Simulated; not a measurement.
## SiC (P6_3mc):P_Si, thermodynamic levels from a 108-atom cell

Wanted: the transition levels of a substitutional impurity in SiC (P6_3mc), from a cell of 108 host atoms with 1 Si taken out and 1 P put in.

Method: place-levels on r2SCAN runs: charge-transition levels and formation energies with image-charge correction and potential alignment at the atomic sites; PAW set soft_1.

The experiments to compare with:

“Charge spill-out and work function of few-layer graphene on SiC(0001)” (2018, arxiv:1806.04908) quotes from earlier work for SiC, 6H (bulk crystal, literature): band gap (indirect gap, experimental literature value) 3.03 eV [Literature value cited in passing in the theory part; temperature and measurement method …].

This is a report of a sequence of runs, with most program output left out.

**1. Set-up**

The cell holds 108 atoms: 53 Si, 54 C and 1 P. Its edges and angles: a = 9.236 Å, b = 9.236 Å, c = 15.108 Å, α = 90.0°, β = 90.0°, γ = 120.0°. It derives from SiC (space group P6_3mc). Nearest the centre at fractional (0.667, 0.667, 0.500): P101 at 0.00 Å, C71 at 1.89 Å, C107 at 1.89 Å, C59 at 1.89 Å, C104 at 1.89 Å, Si77 at 3.08 Å, Si53 at 3.08 Å, Si5 at 3.08 Å.

Known beforehand: the electronic dielectric constant, (7.09, 7.09, 7.35), and the static one, (10.43, 10.43, 10.95), computed on the host (DFPT, PBEsol, on the r2SCAN cell), and a cell off the functional's own equilibrium shifts the ionic part.

The cell's shortest repeat is 9.2 Å.

**2. Charge states**

Levels follow from differences of total energies between charge states, each relaxed by itself.

Each atom starts 0.05 Å or so off its site in a random direction: a symmetric start keeps its symmetry, and would miss off-centre moves and Jahn–Teller distortions. Forces are taken at one point at (¼, ¼, ¼). The cell holds 1 electron more than the neutral one, with a uniform background that keeps it neutral on the whole.

The sampling was tested on the host first: at the k-points planned (1x1x1 shifted 0.25 0.25 0.25) its energy lies -0.041 eV an atom from the dense-mesh value, a large miss, so this sampling is coarse for the host.

One state's input; the others differ in charge, spin, start and seed, and in occupations where the table says so.

Input file qm1.relax/input.yaml:

```yaml
crystal:
  lattice:
    - [3.07866498, 0.0, 0.0]
    - [-1.53933249, 2.66620208, 0.0]
    - [0.0, 0.0, 15.1078644]
  atoms:
    - { symbol: Si, position: [0.33333333, 0.66666667, 0.8329854] }
    - { symbol: Si, position: [0.66666667, 0.33333333, 0.3329854] }
    - { symbol: Si, position: [0.66666667, 0.33333333, 0.66650102] }
    - { symbol: Si, position: [0.33333333, 0.66666667, 0.16650102] }
    - { symbol: Si, position: [0.0, 0.0, 0.49972248] }
    - { symbol: Si, position: [0.0, 0.0, 0.99972248] }
    - { symbol: C, position: [0.0, 0.0, 0.87436694] }
    - { symbol: C, position: [0.0, 0.0, 0.37436694] }
    - { symbol: C, position: [0.33333333, 0.66666667, 0.70799668] }
    - { symbol: C, position: [0.66666667, 0.33333333, 0.20799668] }
    - { symbol: C, position: [0.66666667, 0.33333333, 0.54152848] }
    - { symbol: C, position: [0.33333333, 0.66666667, 0.04152848] }
  supercell: [3, 3, 1]
  defects: [{ substitution: { at: 100, symbol: P } }]
total_charge: -1
basis:
  ecutwfc: 500
  xc_grid: 2
hamiltonian:
  xc: r2scan
  pseudopotentials: { kind: paw, paw: { folder: soft_1 } }
kpoints:
  mp_grid: { grid: [1, 1, 1], shift: [0.25, 0.25, 0.25] }
scf:
  occupations: { method: fixed }
  max_iter: 60
output:
  forces: true
  charged_corrections:
    epsilon: [7.09, 7.09, 7.35]
    static_epsilon: [10.43, 10.43, 10.95]
relax:
  f_tol: 0.02
  max_steps: 80
  random_displacement: { amplitude: 0.05, seed: 7287 }
checkpoint:
  write: "../qm1.relax.run"
  compress: false
  write_wavefunctions: true
  write_every: 100000
```

On the command line:

```sh
> dft run input.yaml --threads 4 --pin off --max-ram 15073MiB --backend cpu --events-out ev --progress --plain --runs-dir out
```

The relaxed structure is kept and the sampling changed to a 2×2×2 shifted mesh.

The run of this state that the levels use, under r2SCAN:

Input file qm1.point/input.yaml:

```yaml
crystal:
  checkpoint: "../qm1.relax.run"
  host: checkpoint
total_charge: -1
basis:
  ecutwfc: 500
  xc_grid: 2
hamiltonian:
  xc: r2scan
  pseudopotentials: { kind: paw, paw: { folder: soft_1 } }
kpoints:
  mp_grid: { grid: [2, 2, 2], shift: [0.5, 0.5, 0.5] }
scf:
  occupations: { method: fermi_dirac, width: 0.01 }
  max_iter: 60
output:
  forces: true
  eigenvalues: true
  charged_corrections:
    epsilon: [7.09, 7.09, 7.35]
    static_epsilon: [10.43, 10.43, 10.95]
    defect_position: [0.666667, 0.666667, 0.499722]
  eigenstates: { localisation: true }
  populations: true
  band_densities: [{ bands: [v1, v1] }, { bands: [c1, c1] }]
  write_density: true
  write_potential: true
  volumetric_format: npy
  elf: true
checkpoint:
  read: "../qm1.relax.run"
  write: "../qm1.point.run"
  compress: false
  write_wavefunctions: false
  write_every: 100000
```

Relaxations under r2SCAN at one point at (¼, ¼, ¼); times on 4 threads of Arm Neoverse V2, shared host:

```tsv
charge	moment (μB)	occupations	outcome	steps	largest displacement against the far atoms (Å)	time
−1	0	fixed	converged	10	0.09	4.3 min
0	1	fixed	converged	9	0.07	8.9 min
+1	0	fixed	converged	6	0.06	2.6 min
−1	2	fixed	converged	5	0.08	6 min
```

Single points under r2SCAN at a 2×2×2 shifted mesh; times on 4 threads of Arm Neoverse V2, shared host:

```tsv
charge	moment (μB)	occupations	outcome	time
−1	0	fermi-dirac	converged	3.2 min
0	1	fermi-dirac	converged	8.1 min
+1	0	fermi-dirac	converged	2.9 min
−1	2	fermi-dirac	converged	7.2 min
```

Distances (Å) from P101 to the nearest atoms after relaxation with r2SCAN:

```tsv
charge	moment (μB)	1.	2.	3.	4.	5.	6.
−1	0	C 1.82	C 1.83	C 1.83	C 1.84	Si 3.08	Si 3.08
−1	2	C 1.82	C 1.83	C 1.83	C 1.84	Si 3.08	Si 3.08
0	1	C 1.82	C 1.83	C 1.83	C 1.84	Si 3.08	Si 3.08
+1	0	C 1.83	C 1.83	C 1.83	C 1.83	Si 3.09	Si 3.09
```

**3. place-levels, r2SCAN**

A charged cell interacts with its images and the background, and its potential has another zero than the host's. place-levels removes the first by a point-charge model, screened by the static dielectric constant since the ions have relaxed around the charge, and the second by comparing potentials at atoms far from the defect.

The host is a run of the defect-free crystal in the same cutoffs, grids and k-points, so that basis and sampling errors cancel in part in the differences. The host is run in a cell of 12 atoms on a matching mesh. Its band edges are searched through the zone by a band path, so the gap is smaller than, or equal to, that on the mesh. Chemical potentials are energies per atom of Si (diamond) and P (black phosphorus), run with the same functional and cutoff.

Input file levels.point.yaml:

```yaml
host:
  run: host.point.run
states: [qm1.point.run, q0_M1.point.run, qp1.point.run, qm1_M2.point.run]
geometry_from:
  qm1.point.run: qm1.relax.run
  q0_M1.point.run: q0_M1.relax.run
  qp1.point.run: qp1.relax.run
  qm1_M2.point.run: qm1_M2.relax.run
  host.point.run: host.relax.run
chemical_potentials:
  Si:
    energy: -639.06578
    dataset: <sha256 of the dataset>
  P:
    energy: -759.166194
    dataset: "<sha256 of the dataset>"
epsilon: [7.09, 7.09, 7.35]
static_epsilon: [10.43, 10.43, 10.95]
vertical:
  - { from: qm1.point.run, to: qm1.point_neutral.run }
  - { from: qp1.point.run, to: qp1.point_neutral.run }
  - { from: qm1_M2.point.run, to: qm1_M2.point_neutral.run }
```

On the command line:

```sh
> dft place-levels levels.point.yaml -- --threads 4 --pin off --max-ram 15073MiB
```

Wall time 0.51 s (4 threads of Arm Neoverse V2, shared host).

Levels between the charges placed, in eV above the valence top:

```tsv
	gap (eV)	(+1/0)	(0/−1)
r2SCAN	2.37	2.41	2.42
```

Corrections by state:

```tsv
charge	moment (μB)	image terms and alignment (eV)	band filling (eV)	ε used	over the lowest of its charge, as the program ranks them, band filling apart (eV)
+1	0.0	0.175	-	principal values (10.43, 10.43, 10.95)	0.000
0	1.0	0.000	-0.064	-	0.000
−1	0.0	0.046	-0.397	principal values (10.43, 10.43, 10.95)	0.000
−1	2.0	0.037	-	principal values (10.43, 10.43, 10.95)	0.019
```

The charged structures listed were also run neutral, and place-levels reads from each pair, by the potential or the spins, how wide the charge is by which they differ; that can be the carrier of either run.

```tsv
charge	rms radius (Å)	spread where it is widest against the cell (Å)	wide from (Å)	reading
+1	6.4	3.46	1.39	wide
−1	7.0	3.56	1.39	wide
```

The neutral runs of these pairs need not share the spin of the lowest neutral state, and very wide values only mean spread over the cell.

From the program's caveats on the states, each cut to its opening words:

- charge +1: how wide its charge is, is not read beside other atoms or cores, and a band state would take no correction
- charge 0 (1 μB): a band-filling correction moves a carrier to the host's band edge, which changes its energy by -0.064 eV
- charge 0 (1 μB): its alignment with the host at atomic sites is doubtful: the mean over the far sites moves by -0.0772 eV from their farther parts to their nearer, more than [...]
- charge 0 (1 μB): its sublattices stand up to 0.0116 Å off the host's, which by the two runs' forces adds about +0.01 eV to its energy against the host's, and moves the band [...]
- charge 0 (1 μB): its moments are held at its close (magnetization.spin_locking), by a field of 0.056 eV a Bohr magneton, and its energy and levels are of the state that this [...]
- charge 0 (1 μB), −1 (2 μB): flagged: stability check not made
- charge −1: it parts from the run at its places by a charge that spreads by about 3.6 Å along one vector (1.4 Å or more is wide), by its potential at epsilon [7.09, 7.09, [...]
- charge −1: a band-filling correction moves a carrier to the host's band edge, which changes its energy by -0.397 eV
- charge −1: its alignment with the host at atomic sites is doubtful: the mean over the far sites moves by -0.1400 eV from their farther parts to their nearer, more than [...]
- charge −1: the host's ions (past the first shell or, of a walk that freed a part, those that it held) aren't shown at rest: they stand up to 0.054 Å off their sites, 0.38 [...]
- charge −1: its sublattices stand up to 0.0427 Å off the host's, which by the two runs' forces adds about +0.07 eV to its energy against the host's, and moves the band [...]
- charge −1: its displacements don't fall off away from the defect: farther atoms stand 0.016 Å off the host's places
- charge −1 (2 μB): it parts from the run at its places by a charge that spreads by about 3.4 Å along one vector (1.4 Å or more is wide), by its potential at epsilon [7.09, 7.09, [...]
- charge −1 (2 μB): its alignment with the host at atomic sites is doubtful: the mean over the far sites moves by -0.1580 eV from their farther parts to their nearer, more than [...]

Formation energies (eV), elemental references (Δμ(Si) = 0.00 eV, Δμ(P) = 0.00 eV):

```tsv
charge	Fermi level at the valence top	at the conduction bottom
+1	-0.18	2.19
0	2.23	2.23
−1	4.65	2.28
```

**4. Effect of the sampling**

The relaxations' own energies give the levels at their sampling, for comparison.

Input file levels.relax_mesh.yaml:

```yaml
host:
  run: host.relax.run
states: [qm1.relax.run, q0_M1.relax.run, qp1.relax.run, qm1_M2.relax.run]
chemical_potentials:
  Si:
    energy: -639.06578
    dataset: <sha256 of the dataset>
  P:
    energy: -759.166194
    dataset: "<sha256 of the dataset>"
```

On the command line:

```sh
> dft place-levels levels.relax_mesh.yaml -- --threads 4 --pin off --max-ram 15073MiB
```

The job ended after 0.15 s (4 threads).

Levels between neighbouring charges, in eV above the valence top:

```tsv
	gap (eV)	(+1/0)	(0/−1)
one point at (¼, ¼, ¼)	2.38	2.42	2.43
a 2×2×2 shifted mesh	2.37	2.41	2.42
```

Going from one point at (¼, ¼, ¼) to a 2×2×2 shifted mesh moves formation energies against the elements by up to 0.02 eV; band-filling terms, which differ between samplings, are in these energies.

**5. Results**

```json
{
 "gap of the host": "2.37 eV (r2SCAN)",
 "level (plus 1/0)": "2.41 eV above the valence top, past the conduction bottom (2.48 eV above the valence top without the band-filling term)",
 "level (0/minus 1)": "2.42 eV above the valence top, past the conduction bottom (2.75 eV above the valence top without the band-filling term)",
 "lowest of the charges placed, just above the valence top (0.02 eV)": "+1",
 "lowest of the charges placed, just below the conduction bottom (0.02 eV)": "+1",
 "lowest formation energy at mid-gap of the charges run, elemental references": "1.00 eV"
}
```

Of the charges placed (−1, 0 and +1), +1 is the lowest from 0.02 eV above the valence top to 0.02 eV below the conduction bottom, a gap of 2.37 eV. Charges above +1 were not placed, so these runs say nothing of levels that involve them. States placed: +1 at 0 μB; 0 at 1 μB; −1 at 0 μB and 2 μB. Other spin states or structures, where not listed, weren't placed. The program finds carriers beyond a band edge of the host and adds a band-filling term at charge −1 (-0.40 eV) and 0 (-0.06 eV); steps to such a charge show no bound level, and a defect level inside a band would be read the same way. P is taken at its element; compounds, which aren't counted here, bound the chemical potentials and would shift these formation energies. Going from one point at (¼, ¼, ¼) to a 2×2×2 shifted mesh moves formation energies against the elements by up to 0.02 eV; band-filling terms, which differ between samplings, are in these energies. The program doubts the alignment of potentials for at least one state, a sign that the cell is small. What this leaves open: r2SCAN makes the gap too small and tends to spread out bound carriers; force components of up to 0.25 eV/Å remain in a run at the final settings.

Calculation against experiment:

```
                             quantity  measured           r2SCAN
band gap (least gap of the host) (eV)      3.03  2.37 (-0.66 eV)
```

Measured values from arxiv:1806.04908 (2018).

How well it matches: The band gap is off by -0.66 eV: a clear miss. Local and semilocal functionals usually give gaps below the measured ones. Zero-point and thermal motion shift the measured gap.

[Logs are printed without paths, hosts, clocks, repeated set-up lines and the standing remarks that a program may print on its own settings, such as how far it seeks lower states.]

[Hosts, paths, dates, database ids (printed as entryN), source tags and the programs' standing remarks are cut or masked in the printed files.]

[Where a table of states has a column of steps, it counts the stored structures, which are thinned; the runs took as many ionic steps or more.]

[A defect's name tells the site on which it was built; relaxed atoms can leave that site.]

[For some hosts the program warned that the k-mesh of the response run may be too coarse for force constants and the static dielectric constant; such warnings are not shown here.]
